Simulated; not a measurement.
# B_O (−2) in a 72-atom cell of SiO2 (P3_121), part 2 of 2

How does the lattice of SiO2 (P3_121) respond to B_O at charge −2, and which states lie at the filling edge? The model is a cell of 72 host atoms with 1 O taken out and 1 B put in.

Plane-wave PAW DFT, r2SCAN; relaxation and single points of a defect supercell at fixed charge in a uniform background.

So far. Step 2 (Relaxation, r2SCAN): Among the atoms that came to bonding distance: Si56–B14 1.93 Å (from 3.62).

## (3) Levels and charges at this geometry

Level of this step: plane-wave PAW DFT, r2SCAN; single point of a charged defect supercell on the structure relaxed with r2SCAN; PAW set soft_1.

Defect states can disperse in a cell of this size, so the energy is taken again at a 2×2×2 shifted mesh, on the relaxed structure. This run also reports how far each state near the gap is spread, and the spin density at the nuclei.

The sampling is now a 2×2×2 shifted mesh.

Contents of qm2_M1.point/input.yaml:

```yaml
crystal:
  checkpoint: "../qm2_M1.relax.run"
  host: checkpoint
total_charge: -2
basis:
  ecutwfc: 500
  xc_grid: 2
hamiltonian:
  xc: r2scan
  pseudopotentials: { kind: paw, paw: { folder: soft_1 } }
kpoints:
  mp_grid: { grid: [2, 2, 2], shift: [0.5, 0.5, 0.5] }
magnetization:
  spin_polarized: true
  initial_magnetization: 1
  spin_locking: { lock_magnetization: hard }
scf:
  occupations: { method: fermi_dirac, width: 0.01 }
  max_iter: 100
output:
  forces: true
  eigenvalues: true
  charged_corrections:
    epsilon: [2.49, 2.49, 2.52]
    static_epsilon: [4.64, 4.64, 4.86]
    defect_position: [0.293394, 0.427913, 0.558959]
  eigenstates: { localisation: true }
  populations: true
  efg: {}
checkpoint:
  read: "../qm2_M1.relax.run"
  write: "../qm2_M1.point.run"
  compress: false
  write_wavefunctions: false
  write_every: 100000
```

On the command line:

```
$ dft run input.yaml --threads 4 --pin off --max-ram 15073MiB --backend cpu --events-out ev --progress --plain --runs-dir out
```

Numbers of over 12 decimals in the logs are rounded to 6 here.

What it wrote:

```text
[...]
crystal.checkpoint: the structure is that of <dir>, a `relax` run, at its step 17: its result, under r2scan at a charge of -2 e; 72 atoms read, 0 with a starting moment; crystal.structure_sha256 for this input is
[...]
Crystal: 72 atoms, lattice volume = 908.797 Å³
Basis set: ecut = 500 eV, 23025 PW (Γ), exchange–correlation on 144×144×160 points (8 copies of the dense FFT grid, shifted against one another)
Bands: 264, of which v1, the nominal top of the filled ones, is band 192 counted from 1 (191 counted from 0)
Symmetry: 1 space group operations
[...]
k-points: 4 of 8 (time reversal used)
[...]
Stability of the state it starts from, as read at its close in the collinear treatment: not read, because the mixer in use, unlike msr1, does not test its closes by its own steps (another_mixer); its run was given moments
Starting moments: Σ|m| = 1 μB on 72 of 72 sites; this step starts from the density that it was given
[...]
SCF iter   5: F=-42291.596892 eV  HF=-42291.596892 eV  |F-HF|=5.67e-9  |Δ(HF+E_count)|=   5.80e-8  Δρ=1.32e-6 (↑1.32e-6 ↓1.28e-6)  dr2=5.92e-8  dr2_τ=4.49e-10  dr2_m=4.21e-10  M=1.000 μB ∫|m|=1.109 μB  ethr=2.61e-11  ⟨swp⟩=9.0  Hψ=8940  notcnv=0
SCF 1 converged in 5 iterations: F = -42291.596892 eV  dr2 = 5.92e-8
[...]
this state was not tested for a lower state beside it, because the mixer in use, unlike msr1, does not test its closes by its own steps (another_mixer; see scf.mixing.algorithm and scf.lower_state_search)
SCF converged after 5 iterations
Magnetization: 1.0000 μB (192.0000 up, 191.0000 down)
Absolute magnetization: 1.1110 μB (∫|ρ↑−ρ↓|, with the PAW one-centre terms)
[...]
Per-site moments (μB) at R_I (Å): [(1.1978736822513867e-5, 0.661321), (-0.000175573, 0.658978), (1.2508114200073451e-5, 0.660352), [... 69 left out ...]
Free energy (F): -42291.596892 eV
[...]
Internal energy: -42291.596892 eV  (E = F + TS)
E sigma→0 (E₀):  -42291.596892 eV
Fermi energy:    6.519455 (↑ 7.309338, ↓ 5.992294) eV
[...]
--- Forces (eV/Å), atoms counted from 1 ---
  atom   1  Si     0.00032069    -0.00130516    -0.00147391
  atom   2  Si    -0.00234474     0.00177240    -0.00123695
  [... 1 atom left out ...]
  atom   4  O     -0.00024558    -0.00181429    -0.00286651
  [... 4 atoms left out ...]
  atom   9  O     -0.00021227     0.00101630    -0.00354548
  atom  10  Si     0.00135060    -0.00605844    -0.00014089
  [... 3 atoms left out ...]
  atom  14  B      0.00357773     0.00570888     0.00369038
  atom  15  O     -0.00196895     0.00410142    -0.00074391
  atom  16  O     -0.00349982     0.00633735    -0.00105121
  [... 13 atoms left out ...]
  atom  30  Si     0.00191969    -0.00256728    -0.00467623
  [... 3 atoms left out ...]
  atom  34  O     -0.00845161     0.00507338    -0.00497462
  atom  35  O      0.00885863     0.00127330     0.00314420
  [... 20 atoms left out ...]
  atom  56  Si    -0.00370729    -0.00367442     0.00196326
  [... 16 atoms left out ...]
  max |Σ_I F_I| component: 2.10e-3 eV/Å
--- PAW observables at the nuclei: V_zz in 10²¹ V/m², potentials from the cell's mean, atoms counted from 1 ---
  [... 6 lines on atoms farther from the defect left out ...]
  atom   4  O  V_zz =    +8.480288   η = 0.2859   by run symmetry: allowed
            electrostatic potential = -619.642873 V   contact ρ = 2153.091256 e/Å³   contact ρ_s (e/Å³): all electrons +0.084339, valence +0.119611
  [... 8 lines on atoms farther from the defect left out ...]
  atom   9  O  V_zz =    +8.622186   η = 0.2881   by run symmetry: allowed
[...]
atom  10  Si V_zz =    -7.137155   η = 0.1499   by run symmetry: allowed
[...]
atom  14  B  V_zz =    +2.032834   η = 0.1081   by run symmetry: allowed
[...]
atom  15  O  V_zz =    +8.794809   η = 0.2882   by run symmetry: allowed
[...]
atom  16  O  V_zz =    +8.597321   η = 0.2378   by run symmetry: allowed
[...]
atom  30  Si V_zz =    -6.880178   η = 0.1010   by run symmetry: allowed
[...]
atom  34  O  V_zz =    +7.642101   η = 0.2819   by run symmetry: allowed
[...]
atom  35  O  V_zz =    +8.199832   η = 0.3855   by run symmetry: allowed
[...]
atom  56  Si V_zz =    -4.647507   η = 0.1422   by run symmetry: allowed
[...]
F Makov-Payne    = n/a  (the rows are of the electrons' constant alone; dft place-levels tells what screens the charge)
[...]
--- Band table (eV; the first three rows and the last of 8) ---
[...]
[... further k-points left out ...]
--- Löwdin populations: 72 sites ---
  site symbol       q [e]    m [muB]
     0     Si      2.2100     0.0000
     1     Si      2.2301    -0.0013
  [... 1 atom left out ...]
     3      O      6.7981     0.0198
  [... 4 atoms left out ...]
     8      O      6.8058     0.0092
     9     Si      2.4835     0.0238
  [... 3 atoms left out ...]
    13      B      4.0784     0.8002
    14      O      6.7959     0.0039
    15      O      6.7959     0.0042
  [... 13 atoms left out ...]
    29     Si      2.4886     0.0294
  [... 3 atoms left out ...]
    33      O      6.8013     0.0155
    34      O      6.8010     0.0186
  [... 20 atoms left out ...]
    55     Si      2.4694     0.0194
  [... 16 atoms left out ...]
  spilling = 0.013720 (of n_electrons = 383.000000)
```

It took 4.1 min on 4 threads of Arm Neoverse V1, shared host; peak memory 6.1 GiB; 16 min of CPU time.

Under r2SCAN at a 2×2×2 shifted mesh the largest force component on this structure is 0.01 eV/Å.

States next to the filling edge at the first k-point, on the run's own zero (eigenstates.tsv). The participation number counts the atoms that a state is spread over, of 72; bands count from 0.

```tsv
spin	band	energy (eV)	occupation	participation	largest share on	share
down	185	2.099	1.00	6.5	O59	0.27
down	186	2.948	1.00	2.2	O60	0.66
down	187	3.757	1.00	5.5	B14	0.37
down	188	3.792	1.00	6.1	B14	0.35
down	189	4.455	1.00	1.6	O60	0.79
down	190	4.499	1.00	1.5	O60	0.80
down	191	7.485	0.00	3.6	B14	0.51
down	192	9.504	0.00	61.6	O18	0.03
down	193	10.058	0.00	48.7	O18	0.04
down	194	10.282	0.00	50.8	O53	0.04
down	195	10.456	0.00	51.9	O67	0.04
up	186	2.934	1.00	2.3	O60	0.65
up	187	3.566	1.00	5.5	B14	0.37
up	188	3.626	1.00	6.3	B14	0.34
up	189	4.450	1.00	1.6	O60	0.80
up	190	4.495	1.00	1.5	O60	0.81
up	191	5.553	1.00	2.6	B14	0.61
up	192	9.481	0.00	61.3	O18	0.03
up	193	10.048	0.00	48.6	O18	0.04
up	194	10.276	0.00	50.7	O53	0.04
up	195	10.447	0.00	52.1	O67	0.04
up	196	10.793	0.00	55.1	O42	0.03
```

Under r2SCAN at the first k-point of a 2×2×2 shifted mesh, the highest filled state is spin up, spread over 3 of 72 atoms, and the lowest empty one, 1.93 eV above it, is spin down, spread over 4 of 72 atoms.

Löwdin populations of the atoms near the centre, and their excess over far atoms of the same element, which can also hold differences between inequivalent host sites (the log counts sites from 0):

```tsv
atom	distance from the centre (Å)	electrons	excess
B14	0.50	4.078	-
Si10	1.68	2.484	0.261
Si30	1.71	2.489	0.266
Si56	2.42	2.469	0.247
O16	2.59	6.796	-0.007
O15	2.65	6.796	-0.007
O35	2.80	6.801	-0.002
O4	2.85	6.798	-0.005
```

The largest moments in the atoms' spheres: B14 0.25, O4 0.02, O35 0.02, O34 0.01, O26 0.01, O58 0.01 μB.

Contact couplings A = (2/3) μ0 ge μB gN μN ρs / (2S h), for each element's most abundant magnetic isotope:

```tsv
atom	isotope	distance from the centre (Å)	contact spin density (e/Å³)	A (MHz)
Si10	29Si	1.68	-0.428	56.4
Si30	29Si	1.71	-0.406	53.5
Si56	29Si	2.42	-0.393	51.8
B14	11B	0.50	0.238	50.6
O35	17O	2.80	0.169	-15.2
O9	17O	2.86	0.136	-12.2
O45	17O	3.33	0.110	-9.9
O4	17O	2.85	0.0843	-7.6
O26	17O	3.30	0.0642	-5.8
O70	17O	3.71	0.0633	-5.7
```

From the caveats of place-levels on the r2SCAN run of this state at a 2×2×2 shifted mesh, each cut to its opening words:

- charge −2 (1 μB): it parts from the run at its places by a charge that spreads by about 2.4 Å along one vector (1.5 Å or more is wide), by its potential at epsilon [2.49, 2.49, [...]
- charge −2 (1 μB): its alignment with the host at atomic sites is doubtful: the mean over the far sites moves by -0.0623 eV from their farther parts to their nearer, more than [...]
- charge −2 (1 μB): the far atoms show a dipole or second moment of the defect's charge, for which the correction takes or leaves out 2.155 eV: further moments aren't read, and [...]
- charge −2 (1 μB): its displacements don't fall off away from the defect: farther atoms stand 0.078 Å off the host's places
- charge −2 (1 μB): flagged: stability check not made

## (4) Results

| Item | Value |
| --- | --- |
| charge | −2 |
| total moment | 1.00 μB, locked in the input |
| energy gained in the first finished relaxation of this state as set up | 8.68 eV, from the randomly displaced start |
| largest displacement from the ideal sites | 1.20 Å |
| neighbours of B14 | Si 1.88, Si 1.88, Si 1.93, O 2.87, O 2.88, O 2.89, O 2.90 Å |
| correction by place-levels, image charge and alignment (r2SCAN) | 1.06 eV |
| move of B14 off its site | 0.49 Å |
| highest filled state at the first k-point | spin up, spread over 3 of 72 atoms |
| lowest empty state at the first k-point | 1.93 eV above it, spin down, spread over 4 of 72 atoms |
| largest contact hyperfine coupling | 56 MHz (29Si, Si10) |

At charge −2 the cell relaxes by 8.68 eV from its start (a figure that depends in part on that start) in its first finished relaxation; after the last one (r2SCAN) atoms stand up to 1.20 Å from the ideal sites; at the first k-point the highest filled state is spread over 3 of 72 atoms and the lowest empty one lies 1.93 eV above it. place-levels (r2SCAN) holds charge −2 at 1 μB, and puts (−1/−2) at 5.10 eV above the valence top, with a gap of 6.60 eV. The energy fell by 8.684 eV from the randomly displaced start; against the sites as typed, Si56 ends farthest off, by 1.20 Å, once the mean shift is taken out. Against a neutral run at the same places, place-levels reads the difference in charge as wide (2.35 Å where it is widest against the cell, wide from 1.48 Å); the carrier so read can be that of either run. What this leaves open: r2SCAN makes the gap too small and tends to spread out bound carriers.

[Logs are printed without paths, hosts, clocks, repeated set-up lines and the standing remarks that a program may print on its own settings, such as how far it seeks lower states.]

[Hosts, paths, dates, database ids (printed as entryN), source tags and the programs' standing remarks are cut or masked in the printed files.]

[A defect's name tells the site on which it was built; relaxed atoms can leave that site.]

[For some hosts the program warned that the k-mesh of the response run may be too coarse for force constants and the static dielectric constant; such warnings are not shown here.]
